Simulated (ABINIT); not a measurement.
# Beyond one shot: ZnSe (Stilleite), part 2 of 3

How far does self-consistency move the gap of ZnSe (Stilleite)?

ABINIT 10.8.3; PBE and many-body steps on it, plane waves. Known limits of the many-body steps: not at the basis limit; no spin-orbit coupling; coarse k mesh.

So far. Step 4 (G0W0): The gap on the mesh goes from 1.29 eV to 2.01 eV, a correction of +0.72 eV. Step 5 (Self-consistent COHSEX, cycle 1): Against G0W0 in ABINIT (4×4×4 mesh, 95 bands, screening to 136.1 eV, Godby-Needs plasmon pole), the gap moves by +0.444 eV.

**6. Screening, 4×4×4 mesh, 95 bands, screening to 136.1 eV**

This step: RPA screening on PBE, plane waves, norm-conserving pseudopotentials.

File run.abi:

```
acell 3*1.0 Angstrom
rprim 
  -0.000000000000 2.833800000000 2.833800000000
  2.833800000000 -0.000000000000 2.833800000000
  2.833800000000 2.833800000000 0.000000000000
ntypat 2
znucl 30 34
natom 2
typat 1 2
xred 
  0.000000000000 0.000000000000 0.000000000000
  0.250000000000 0.250000000000 0.250000000000
pp_dirpath "pseudos"
pseudos "Zn.upf, Se.upf"
ecut 48
ngkpt 4 4 4
nshiftk 1
shiftk 0 0 0
kptopt 1
chksymbreak 0
istwfk *1
occopt 1
irdwfk 1
optdriver 3
nband 95
ecuteps 5
inclvkb 2
awtr 1
symchi 1
gwcalctyp 27
nfreqre 1
nfreqim 0
mbpt_sciss 1.470 eV
nqptdm 1
qptdm 
  0 0 0
indata_prefix "in"
outdata_prefix "out"
tmpdata_prefix "tmp"
```

Started as:

```bash
OMP_NUM_THREADS=1 mpirun -n 8 abinit run.abi > log
```

What it wrote:

```text
.Version 10.8.3 of ABINIT. v10.8.2 released Aug 2026.

 Symmetries : space group F-4 3 m (#216); Bravais cF (face-center cubic)
[... echo of the input left out ...]
== DATASET  1 ==================================================================
-   mpi_nproc: 8, omp_nthreads: 1 (-1 if OMP is not activated)

--- !DatasetInfo
iteration_state: {dtset: 1, }
dimensions: {natom: 2, nkpt: 8, mband: 95, nsppol: 1, nspinor: 1, nspden: 1, mpw: 4910, }
cutoff_energies: {ecut:  48.0, pawecutdg:  -1.0, }
electrons: {nelect:   4.40000000E+01, charge:   0.00000000E+00, occopt:   1.00000000E+00, tsmear:   1.00000000E-02, }

 SCREENING: Calculation of the susceptibility and dielectric matrices

 Based on a program developped by R.W. Godby, V. Olevano, G. Onida, and L. Reining.
 Incorporated in ABINIT by V. Olevano, G.-M. Rignanese, and M. Torrent.
.Using double precision arithmetic ; gwpc =  8

[... cell and pseudopotentials left out ...]
--------------------------------------------------------------------------------

 ==== K-mesh for the wavefunctions ====
 Number of points in the irreducible wedge :     8
[... list of points left out ...]
 Together with 24 symmetry operations and time-reversal symmetry
 yields    64 points in the full Brillouin Zone.

 ==== Q-mesh for the screening function ====
 Number of points in the irreducible wedge :     8
[... list of points left out ...]
 Together with 24 symmetry operations and time-reversal symmetry
 yields    64 points in the full Brillouin Zone.

 setmesh: FFT mesh size selected  =    32x   32x   32
          total number of points  =        32768

 vcoul_init : cutoff-mode = AUXILIARY_FUNCTION
 q-points for optical limit:   1
     1)      0.000010    0.000020    0.000030

 Dielectric matrix will be calculated only for some
 selected q points provided by the user through the input variables
 nqptdm and qptdm

- screening: taking advantage of time-reversal symmetry
- Maximum band index for partially occupied states nbvw = 22
- Remaining bands to be divided among processors   nbcw = 73
- Number of bands treated by each node ~9

 rdqps: reading QP wavefunctions of the previous step
        looking for file in_QPS
 file not found, 1st iteration initialized with KS eigenelements

 screening : performing a first self-consistency
 update of the energies in W by a scissor operator
 applying a scissor operator of [eV] :   1.470

 Number of electrons calculated from density =   44.0000; Expected =   44.0000
 average of density, n =  0.143258
 r_s =    1.1856
 omega_plasma =   36.5103 [eV]

 calculating chi0 at frequencies [eV] :
  1    0.000000E+00    0.000000E+00

--------------------------------------------------------------------------------
  q-point number  1        q = ( 0.000000, 0.000000, 0.000000) [r.l.u.]
--------------------------------------------------------------------------------
[... chi0 elements left out ...]
 For q-point:  0.000010 0.000020 0.000030
  dielectric constant =   9.0204
  dielectric constant without local fields =   9.6608

  Average fulfillment of the sum rule on Im[epsilon] for q-point    1 :     32.45  [%]
[... wings left out ...]
== END DATASET(S) ==============================================================
================================================================================

 -outvars: echo values of variables after computation  --------
           etotal      0.0000000000E+00
            nband          95
             nkpt           8
          spgroup         216
 [... the other variables as echoed above ...]

 Calculation completed.
```

The job ended after 16 s (8 MPI ranks of Arm Neoverse V1, shared host; peak memory 1.9 GiB).

Numbers from this step:

```yaml
eps_infinity_with_local_fields_on_this_mesh_along_the_program_s_q_direction: 9.020
the_same_without_local_fields: 9.661
plasma_frequency: 36.51 eV
plane_waves_in_the_screening_matrix: 169
```

This screening uses the functional's bands under a rigid shift, the mean opening of the cycle before.

**7. Screening, 4×4×4 mesh, 95 bands, screening to 136.1 eV**

This step: RPA screening on PBE from quasiparticle energies and orbitals, plane waves, norm-conserving pseudopotentials.

run.abi: that of step 6 with these lines changed.

```diff
@@ -32,6 +32,12 @@
 nfreqim 0
-mbpt_sciss 1.470 eV
-nqptdm 1
+irdqps 1
+nqptdm 7
 qptdm 
-  0 0 0
+  0.2500000000 0.0000000000 0.0000000000
+  0.5000000000 0.0000000000 0.0000000000
+  0.2500000000 0.2500000000 0.0000000000
+  0.5000000000 0.2500000000 0.0000000000
+  -0.2500000000 0.2500000000 0.0000000000
+  0.5000000000 0.5000000000 0.0000000000
+  -0.2500000000 0.5000000000 0.2500000000
 indata_prefix "in"
```

File mrgscr.stdin:

```
2
merged
q0_SCR
out_SCR
1
```

Started as:

```bash
OMP_NUM_THREADS=1 mpirun -n 8 abinit run.abi > log; mrgscr < mrgscr.stdin
```

What it wrote:

```text
.Version 10.8.3 of ABINIT. v10.8.2 released Aug 2026.

 Symmetries : space group F-4 3 m (#216); Bravais cF (face-center cubic)
[... echo of the input left out ...]
== DATASET  1 ==================================================================
-   mpi_nproc: 8, omp_nthreads: 1 (-1 if OMP is not activated)

--- !DatasetInfo
iteration_state: {dtset: 1, }
dimensions: {natom: 2, nkpt: 8, mband: 95, nsppol: 1, nspinor: 1, nspden: 1, mpw: 4910, }
cutoff_energies: {ecut:  48.0, pawecutdg:  -1.0, }
[...]
q-point number  1        q = ( 0.250000, 0.000000, 0.000000) [r.l.u.]
--------------------------------------------------------------------------------
[... chi0 elements left out ...]
  Average fulfillment of the sum rule on Im[epsilon] for q-point    2 :     41.19  [%]

--------------------------------------------------------------------------------
  q-point number  2        q = ( 0.500000, 0.000000, 0.000000) [r.l.u.]
--------------------------------------------------------------------------------
[... chi0 elements left out ...]
  Average fulfillment of the sum rule on Im[epsilon] for q-point    3 :     37.63  [%]

 [... 5 further q-points ...]
```

Run time: 75 s. Hardware: 8 MPI ranks; peak memory 1.7 GiB; 8.3 min of CPU time.

Numbers from this step:

```yaml
plasma_frequency: 36.51 eV
plane_waves_in_the_screening_matrix: 169
```

This screening reads the quasiparticle levels of the cycle before.

**8. Self-consistent COHSEX, cycle 2**

The corrected levels of the last cycle go back in.

This step: self-consistent COHSEX on PBE, plane waves, norm-conserving pseudopotentials.

run.abi: that of step 7 with these lines changed.

```diff
@@ -23,14 +23,10 @@
 irdwfk 1
-optdriver 3
+optdriver 4
 nband 95
-ecuteps 5
-inclvkb 2
-awtr 1
-symchi 1
 gwcalctyp 27
-nfreqre 1
-nfreqim 0
-irdqps 1
-nqptdm 7
-qptdm 
+ecutsigx 48
+symsigma 0
+nkptgw 8
+kptgw 
+  0.0000000000 0.0000000000 0.0000000000
   0.2500000000 0.0000000000 0.0000000000
@@ -42,2 +38,15 @@
   -0.2500000000 0.5000000000 0.2500000000
+bdgw 
+  15 32
+  15 32
+  15 32
+  15 32
+  15 32
+  15 32
+  15 32
+  15 32
+ecuteps 5
+irdscr 1
+irdqps 1
+rhoqpmix 0.3
 indata_prefix "in"
```

Started as:

```bash
OMP_NUM_THREADS=1 mpirun -n 8 abinit run.abi > log
```

What it wrote:

```text
.Version 10.8.3 of ABINIT. v10.8.2 released Aug 2026.

 Symmetries : space group F-4 3 m (#216); Bravais cF (face-center cubic)
[... echo of the input left out ...]
== DATASET  1 ==================================================================
-   mpi_nproc: 8, omp_nthreads: 1 (-1 if OMP is not activated)

--- !DatasetInfo
iteration_state: {dtset: 1, }
dimensions: {natom: 2, nkpt: 8, mband: 95, nsppol: 1, nspinor: 1, nspden: 1, mpw: 4910, }
cutoff_energies: {ecut:  48.0, pawecutdg:  -1.0, }
[...]
.  kptgw no:  3; Maximum DeltaE = (  -0.369   0.000) for band index: 16
[...]
.  kptgw no:  7; Maximum DeltaE = (   0.437  -0.000) for band index: 14
.  kptgw no:  8; Maximum DeltaE = (  -0.381  -0.000) for band index: 16

== END DATASET(S) ==============================================================
================================================================================

 -outvars: echo values of variables after computation  --------
           etotal      0.0000000000E+00
            nband          95
             nkpt           8
          spgroup         216
 [... the other variables as echoed above ...]

 Calculation completed.
```

Wall time 3.9 min (8 MPI ranks); peak memory 3.4 GiB.

Numbers from this step:

```yaml
quasiparticle_gap_on_the_mesh: 2.809 eV
gap_of_the_density_functional_on_the_mesh: 1.288 eV
k_of_the_valence_top: 0, 0, 0
k_of_the_conduction_bottom: 0, 0, 0
least_direct_quasiparticle_gap_on_the_computed_points: 2.809 eV
```

Against the cycle before, the gap moves by +0.357 eV.

**9. Screening, 4×4×4 mesh, 95 bands, screening to 136.1 eV**

This step: RPA screening on PBE, plane waves, norm-conserving pseudopotentials.

File run.abi:

```
acell 3*1.0 Angstrom
rprim 
  -0.000000000000 2.833800000000 2.833800000000
  2.833800000000 -0.000000000000 2.833800000000
  2.833800000000 2.833800000000 0.000000000000
ntypat 2
znucl 30 34
natom 2
typat 1 2
xred 
  0.000000000000 0.000000000000 0.000000000000
  0.250000000000 0.250000000000 0.250000000000
pp_dirpath "pseudos"
pseudos "Zn.upf, Se.upf"
ecut 48
ngkpt 4 4 4
nshiftk 1
shiftk 0 0 0
kptopt 1
chksymbreak 0
istwfk *1
occopt 1
irdwfk 1
optdriver 3
nband 95
ecuteps 5
inclvkb 2
awtr 1
symchi 1
gwcalctyp 27
nfreqre 1
nfreqim 0
mbpt_sciss 1.828 eV
nqptdm 1
qptdm 
  0 0 0
indata_prefix "in"
outdata_prefix "out"
tmpdata_prefix "tmp"
```

What it wrote:

```text
.Version 10.8.3 of ABINIT. v10.8.2 released Aug 2026.

 Symmetries : space group F-4 3 m (#216); Bravais cF (face-center cubic)
[... echo of the input left out ...]
== DATASET  1 ==================================================================
-   mpi_nproc: 8, omp_nthreads: 1 (-1 if OMP is not activated)

--- !DatasetInfo
iteration_state: {dtset: 1, }
dimensions: {natom: 2, nkpt: 8, mband: 95, nsppol: 1, nspinor: 1, nspden: 1, mpw: 4910, }
cutoff_energies: {ecut:  48.0, pawecutdg:  -1.0, }
[...]
[... chi0 elements left out ...]
 For q-point:  0.000010 0.000020 0.000030
  dielectric constant =   8.4504
  dielectric constant without local fields =   9.0448

  Average fulfillment of the sum rule on Im[epsilon] for q-point    1 :     32.75  [%]
[... wings left out ...]
== END DATASET(S) ==============================================================
================================================================================

 -outvars: echo values of variables after computation  --------
           etotal      0.0000000000E+00
            nband          95
             nkpt           8
          spgroup         216
 [... the other variables as echoed above ...]

 Calculation completed.
```

Elapsed: 7.7 s, on 8 MPI ranks; peak memory 1.6 GiB; 60 s of CPU time.

Numbers from this step:

| Item | Value |
| --- | --- |
| ε∞ with local fields, on this mesh, along the program's q direction | 8.450 |
| the same without local fields | 9.045 |
| plasma frequency | 36.51 eV |
| plane waves in the screening matrix | 169 |

This screening uses the functional's bands under a rigid shift, the mean opening of the cycle before.

**10. Screening, 4×4×4 mesh, 95 bands, screening to 136.1 eV**

This step: RPA screening on PBE from quasiparticle energies and orbitals, plane waves, norm-conserving pseudopotentials.

run.abi: that of step 9 with these lines changed.

```diff
@@ -32,6 +32,12 @@
 nfreqim 0
-mbpt_sciss 1.828 eV
-nqptdm 1
+irdqps 1
+nqptdm 7
 qptdm 
-  0 0 0
+  0.2500000000 0.0000000000 0.0000000000
+  0.5000000000 0.0000000000 0.0000000000
+  0.2500000000 0.2500000000 0.0000000000
+  0.5000000000 0.2500000000 0.0000000000
+  -0.2500000000 0.2500000000 0.0000000000
+  0.5000000000 0.5000000000 0.0000000000
+  -0.2500000000 0.5000000000 0.2500000000
 indata_prefix "in"
```

mrgscr.stdin is that of step 7.

Started as:

```bash
OMP_NUM_THREADS=1 mpirun -n 8 abinit run.abi > log; mrgscr < mrgscr.stdin
```

What it wrote:

```text
.Version 10.8.3 of ABINIT. v10.8.2 released Aug 2026.

 Symmetries : space group F-4 3 m (#216); Bravais cF (face-center cubic)
[... echo of the input left out ...]
== DATASET  1 ==================================================================
-   mpi_nproc: 8, omp_nthreads: 1 (-1 if OMP is not activated)

--- !DatasetInfo
iteration_state: {dtset: 1, }
dimensions: {natom: 2, nkpt: 8, mband: 95, nsppol: 1, nspinor: 1, nspden: 1, mpw: 4910, }
cutoff_energies: {ecut:  48.0, pawecutdg:  -1.0, }
[...]
q-point number  1        q = ( 0.250000, 0.000000, 0.000000) [r.l.u.]
--------------------------------------------------------------------------------
[... chi0 elements left out ...]
  Average fulfillment of the sum rule on Im[epsilon] for q-point    2 :     41.70  [%]

--------------------------------------------------------------------------------
  q-point number  2        q = ( 0.500000, 0.000000, 0.000000) [r.l.u.]
--------------------------------------------------------------------------------
[... chi0 elements left out ...]
  Average fulfillment of the sum rule on Im[epsilon] for q-point    3 :     37.95  [%]

 [... 5 further q-points ...]
```

It took 32 s on 8 MPI ranks; peak memory 1.7 GiB.

Numbers from this step:

- plasma frequency: 36.51 eV
- plane waves in the screening matrix: 169

This screening reads the quasiparticle levels of the cycle before.

**11. Self-consistent COHSEX, cycle 3**

This step: self-consistent COHSEX on PBE, plane waves, norm-conserving pseudopotentials.

run.abi: that of step 10 with these lines changed.

```diff
@@ -23,14 +23,10 @@
 irdwfk 1
-optdriver 3
+optdriver 4
 nband 95
-ecuteps 5
-inclvkb 2
-awtr 1
-symchi 1
 gwcalctyp 27
-nfreqre 1
-nfreqim 0
-irdqps 1
-nqptdm 7
-qptdm 
+ecutsigx 48
+symsigma 0
+nkptgw 8
+kptgw 
+  0.0000000000 0.0000000000 0.0000000000
   0.2500000000 0.0000000000 0.0000000000
@@ -42,2 +38,15 @@
   -0.2500000000 0.5000000000 0.2500000000
+bdgw 
+  15 32
+  15 32
+  15 32
+  15 32
+  15 32
+  15 32
+  15 32
+  15 32
+ecuteps 5
+irdscr 1
+irdqps 1
+rhoqpmix 0.3
 indata_prefix "in"
```

Started as:

```bash
OMP_NUM_THREADS=1 mpirun -n 8 abinit run.abi > log
```

What it wrote:

```text
.Version 10.8.3 of ABINIT. v10.8.2 released Aug 2026.

 Symmetries : space group F-4 3 m (#216); Bravais cF (face-center cubic)
[... echo of the input left out ...]
== DATASET  1 ==================================================================
-   mpi_nproc: 8, omp_nthreads: 1 (-1 if OMP is not activated)

--- !DatasetInfo
iteration_state: {dtset: 1, }
dimensions: {natom: 2, nkpt: 8, mband: 95, nsppol: 1, nspinor: 1, nspden: 1, mpw: 4910, }
cutoff_energies: {ecut:  48.0, pawecutdg:  -1.0, }
[...]
.  kptgw no:  3; Maximum DeltaE = (  -0.007  -0.000) for band index:  4
[...]
.  kptgw no:  7; Maximum DeltaE = (  -0.006  -0.000) for band index:  4
.  kptgw no:  8; Maximum DeltaE = (  -0.002  -0.000) for band index:  3

== END DATASET(S) ==============================================================
================================================================================

 -outvars: echo values of variables after computation  --------
           etotal      0.0000000000E+00
            nband          95
             nkpt           8
          spgroup         216
 [... the other variables as echoed above ...]

 Calculation completed.
```

The job ended after 3.5 min (8 MPI ranks; peak memory 3.4 GiB).

Numbers from this step:

* quasiparticle gap on the mesh: 2.901 eV
* gap of the density functional on the mesh: 1.288 eV
* k of the valence top: 0, 0, 0
* k of the conduction bottom: 0, 0, 0
* least direct quasiparticle gap on the computed points: 2.901 eV

Against the cycle before, the gap moves by +0.092 eV.

**12. Screening, 4×4×4 mesh, 95 bands, screening to 136.1 eV**

This step: RPA screening on PBE, plane waves, norm-conserving pseudopotentials.

File run.abi:

```
acell 3*1.0 Angstrom
rprim 
  -0.000000000000 2.833800000000 2.833800000000
  2.833800000000 -0.000000000000 2.833800000000
  2.833800000000 2.833800000000 0.000000000000
ntypat 2
znucl 30 34
natom 2
typat 1 2
xred 
  0.000000000000 0.000000000000 0.000000000000
  0.250000000000 0.250000000000 0.250000000000
pp_dirpath "pseudos"
pseudos "Zn.upf, Se.upf"
ecut 48
ngkpt 4 4 4
nshiftk 1
shiftk 0 0 0
kptopt 1
chksymbreak 0
istwfk *1
occopt 1
irdwfk 1
optdriver 3
nband 95
ecuteps 5
inclvkb 2
awtr 1
symchi 1
gwcalctyp 27
nfreqre 1
nfreqim 0
mbpt_sciss 1.911 eV
nqptdm 1
qptdm 
  0 0 0
indata_prefix "in"
outdata_prefix "out"
tmpdata_prefix "tmp"
```

What it wrote:

```text
.Version 10.8.3 of ABINIT. v10.8.2 released Aug 2026.

 Symmetries : space group F-4 3 m (#216); Bravais cF (face-center cubic)
[... echo of the input left out ...]
== DATASET  1 ==================================================================
-   mpi_nproc: 8, omp_nthreads: 1 (-1 if OMP is not activated)

--- !DatasetInfo
iteration_state: {dtset: 1, }
dimensions: {natom: 2, nkpt: 8, mband: 95, nsppol: 1, nspinor: 1, nspden: 1, mpw: 4910, }
cutoff_energies: {ecut:  48.0, pawecutdg:  -1.0, }
[...]
[... chi0 elements left out ...]
 For q-point:  0.000010 0.000020 0.000030
  dielectric constant =   8.3319
  dielectric constant without local fields =   8.9166

  Average fulfillment of the sum rule on Im[epsilon] for q-point    1 :     32.81  [%]
[... wings left out ...]
== END DATASET(S) ==============================================================
================================================================================

 -outvars: echo values of variables after computation  --------
           etotal      0.0000000000E+00
            nband          95
             nkpt           8
          spgroup         216
 [... the other variables as echoed above ...]

 Calculation completed.
```

Elapsed: 14 s, on 8 MPI ranks; peak memory 1.8 GiB; 84 s of CPU time.

Numbers from this step:

```yaml
eps_infinity_with_local_fields_on_this_mesh_along_the_program_s_q_direction: 8.332
the_same_without_local_fields: 8.917
plasma_frequency: 36.51 eV
plane_waves_in_the_screening_matrix: 169
```

This screening uses the functional's bands under a rigid shift, the mean opening of the cycle before.

**13. Screening, 4×4×4 mesh, 95 bands, screening to 136.1 eV**

This step: RPA screening on PBE from quasiparticle energies and orbitals, plane waves, norm-conserving pseudopotentials.

run.abi: that of step 12 with these lines changed.

```diff
@@ -32,6 +32,12 @@
 nfreqim 0
-mbpt_sciss 1.911 eV
-nqptdm 1
+irdqps 1
+nqptdm 7
 qptdm 
-  0 0 0
+  0.2500000000 0.0000000000 0.0000000000
+  0.5000000000 0.0000000000 0.0000000000
+  0.2500000000 0.2500000000 0.0000000000
+  0.5000000000 0.2500000000 0.0000000000
+  -0.2500000000 0.2500000000 0.0000000000
+  0.5000000000 0.5000000000 0.0000000000
+  -0.2500000000 0.5000000000 0.2500000000
 indata_prefix "in"
```

mrgscr.stdin is that of step 10.

Started as:

```bash
OMP_NUM_THREADS=1 mpirun -n 8 abinit run.abi > log; mrgscr < mrgscr.stdin
```

What it wrote:

```text
.Version 10.8.3 of ABINIT. v10.8.2 released Aug 2026.

 Symmetries : space group F-4 3 m (#216); Bravais cF (face-center cubic)
[... echo of the input left out ...]
== DATASET  1 ==================================================================
-   mpi_nproc: 8, omp_nthreads: 1 (-1 if OMP is not activated)

--- !DatasetInfo
iteration_state: {dtset: 1, }
dimensions: {natom: 2, nkpt: 8, mband: 95, nsppol: 1, nspinor: 1, nspden: 1, mpw: 4910, }
cutoff_energies: {ecut:  48.0, pawecutdg:  -1.0, }
[...]
q-point number  1        q = ( 0.250000, 0.000000, 0.000000) [r.l.u.]
--------------------------------------------------------------------------------
[... chi0 elements left out ...]
  Average fulfillment of the sum rule on Im[epsilon] for q-point    2 :     41.81  [%]

--------------------------------------------------------------------------------
  q-point number  2        q = ( 0.500000, 0.000000, 0.000000) [r.l.u.]
--------------------------------------------------------------------------------
[... chi0 elements left out ...]
  Average fulfillment of the sum rule on Im[epsilon] for q-point    3 :     38.02  [%]

 [... 5 further q-points ...]
```

The job ended after 30 s (8 MPI ranks; peak memory 1.7 GiB).

This step gave:

| Quantity | Value |
| --- | --- |
| plasma frequency | 36.51 eV |
| plane waves in the screening matrix | 169 |

This screening reads the quasiparticle levels of the cycle before.

(Continued in part 3 of 3.)

[Paths, hosts, dates, memory and timing lines, banners, echoed tables and standing remarks are left out of the program output.]

[Logs are printed without paths, hosts, clocks, repeated set-up lines and the standing remarks that a program may print on its own settings, such as how far it seeks lower states.]

[Runs of the session that timed out or met a known fault of the program may be left out.]

[Hosts, paths, dates, database ids (printed as entryN), source tags and the programs' standing remarks are cut or masked in the printed files.]

[G0W0 gaps are taken among the corrected bands and points alone; a level outside them can change the order at an edge.]

[Where the unnamed code stands beside ABINIT at settings called matched, ABINIT's density can come from a denser mesh and the files from another edition; pairs whose starting gaps differed by over 0.03 eV were left out, so agreement reads better than it is.]
